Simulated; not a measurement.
## InAs (F-43m): mode 4 against volume, fitted and tested on a withheld row

The database entry behind the starting cell differs from later determinations by our own check (about 0.4 % short), so it need not match the best structure at ambient conditions.

System: InAs (F-43m), 1 As and 1 In in the cell. From the study “Phonons of InAs (F-43m) against volume”.

Method: DFT LDA, scalar-relativistic, plane waves, PAW; PAW set soft_1. Settings shared by all rows: cutoff 420 eV, 12×12×12 k-mesh, Gaussian occupations. These are harmonic frequencies at zero temperature: anharmonic shifts, linewidths and thermal expansion are left out. The PAW files were made for PBE; the program adapts parts of them to the functional of the run, but their partial waves stay those of PBE, an approximation that was not tested in this session. Only the zone centre was solved, so an instability at another wavevector cannot show here. The k mesh is shifted off Γ, so the gap on the mesh misses a band edge that lies there. The shift also lowers the symmetry that the program can use, which splits degenerate modes slightly; labels are left out.

Each mode is tracked from rest by its pattern, and modes that stay within 0.3 cm⁻¹ of each other stand once; shape and atoms are relaxed in each cell where symmetry leaves them free; all runs use 12×12×12 k points and Gaussian smearing of 0.015 eV.

Results; the value marked ? is withheld:

```tsv
volume (Å³/atom)	mode 4 (cm⁻¹)
24.612	246.99
25.159	240.09
25.706	233.48
26.253	227.14
26.8	?
27.073	218.10
27.347	215.24
27.894	209.57
28.441	204.13
28.988	198.88
```

**Question.** Choose a law, fit it, and give the withheld mode 4 (volume = 26.8 Å³/atom).

**Law.** A mode obeys ln ω = const − γ ln V where its Grüneisen parameter γ is constant; over this range γ drifts, so a cubic in u = ln(V/27.073) is fitted. In symbols, ln ω = c0 + c1 u + c2 u² + c3 u³, with mode 4 in cm⁻¹.

**Fit.** Least squares on 9 rows gives c0 = 5.3851, c1 = -1.3272, c2 = -0.31241 and c3 = -0.67394.

```tsv
volume (Å³/atom)	ln ω	computed	fit	computed − fit
24.612	5.5093	246.99	246.986	0.004
25.159	5.4810	240.09	240.086	0.004
25.706	5.4531	233.48	233.486	-0.006
26.253	5.4256	227.14	227.158	-0.018
27.073	5.3850	218.10	218.132	-0.032
27.347	5.3718	215.24	215.229	0.011
27.894	5.3451	209.57	209.590	-0.020
28.441	5.3188	204.13	204.146	-0.016
28.988	5.2927	198.88	198.883	-0.003
```

At u = 0 the slope gives γ = −c1 = 1.33, and γ changes by −2 c2 = 0.625 per unit of ln V.

**Prediction.** At volume = 26.8 Å³/atom, the fit gives ln ω = 5.3985, so the law predicts 221.079 cm⁻¹. The computed value is 221.06 cm⁻¹, 0.019 below the prediction (under 0.1 % of it). The row lies between fitted rows, so this is an interpolation.

Wall times in the study that this comes from, which may hold more runs than are used here (LDA, InAs, 2 atoms, k-mesh 12×12×12, cutoff 420 eV), all on 4 threads of AMD EPYC 7B13 (Zen 3), shared host:

| run | runs | wall time |
| --- | --- | --- |
| cell relaxation | 11 | 5.5 to 9.9 s each |
| DFPT phonons | 10 | 26 to 29 s each |

[Logs are printed without paths, hosts, clocks, repeated set-up lines and the standing remarks that a program may print on its own settings, such as how far it seeks lower states.]

[Hosts, paths, dates, database ids (printed as entryN), source tags and the programs' standing remarks are cut or masked in the printed files.]
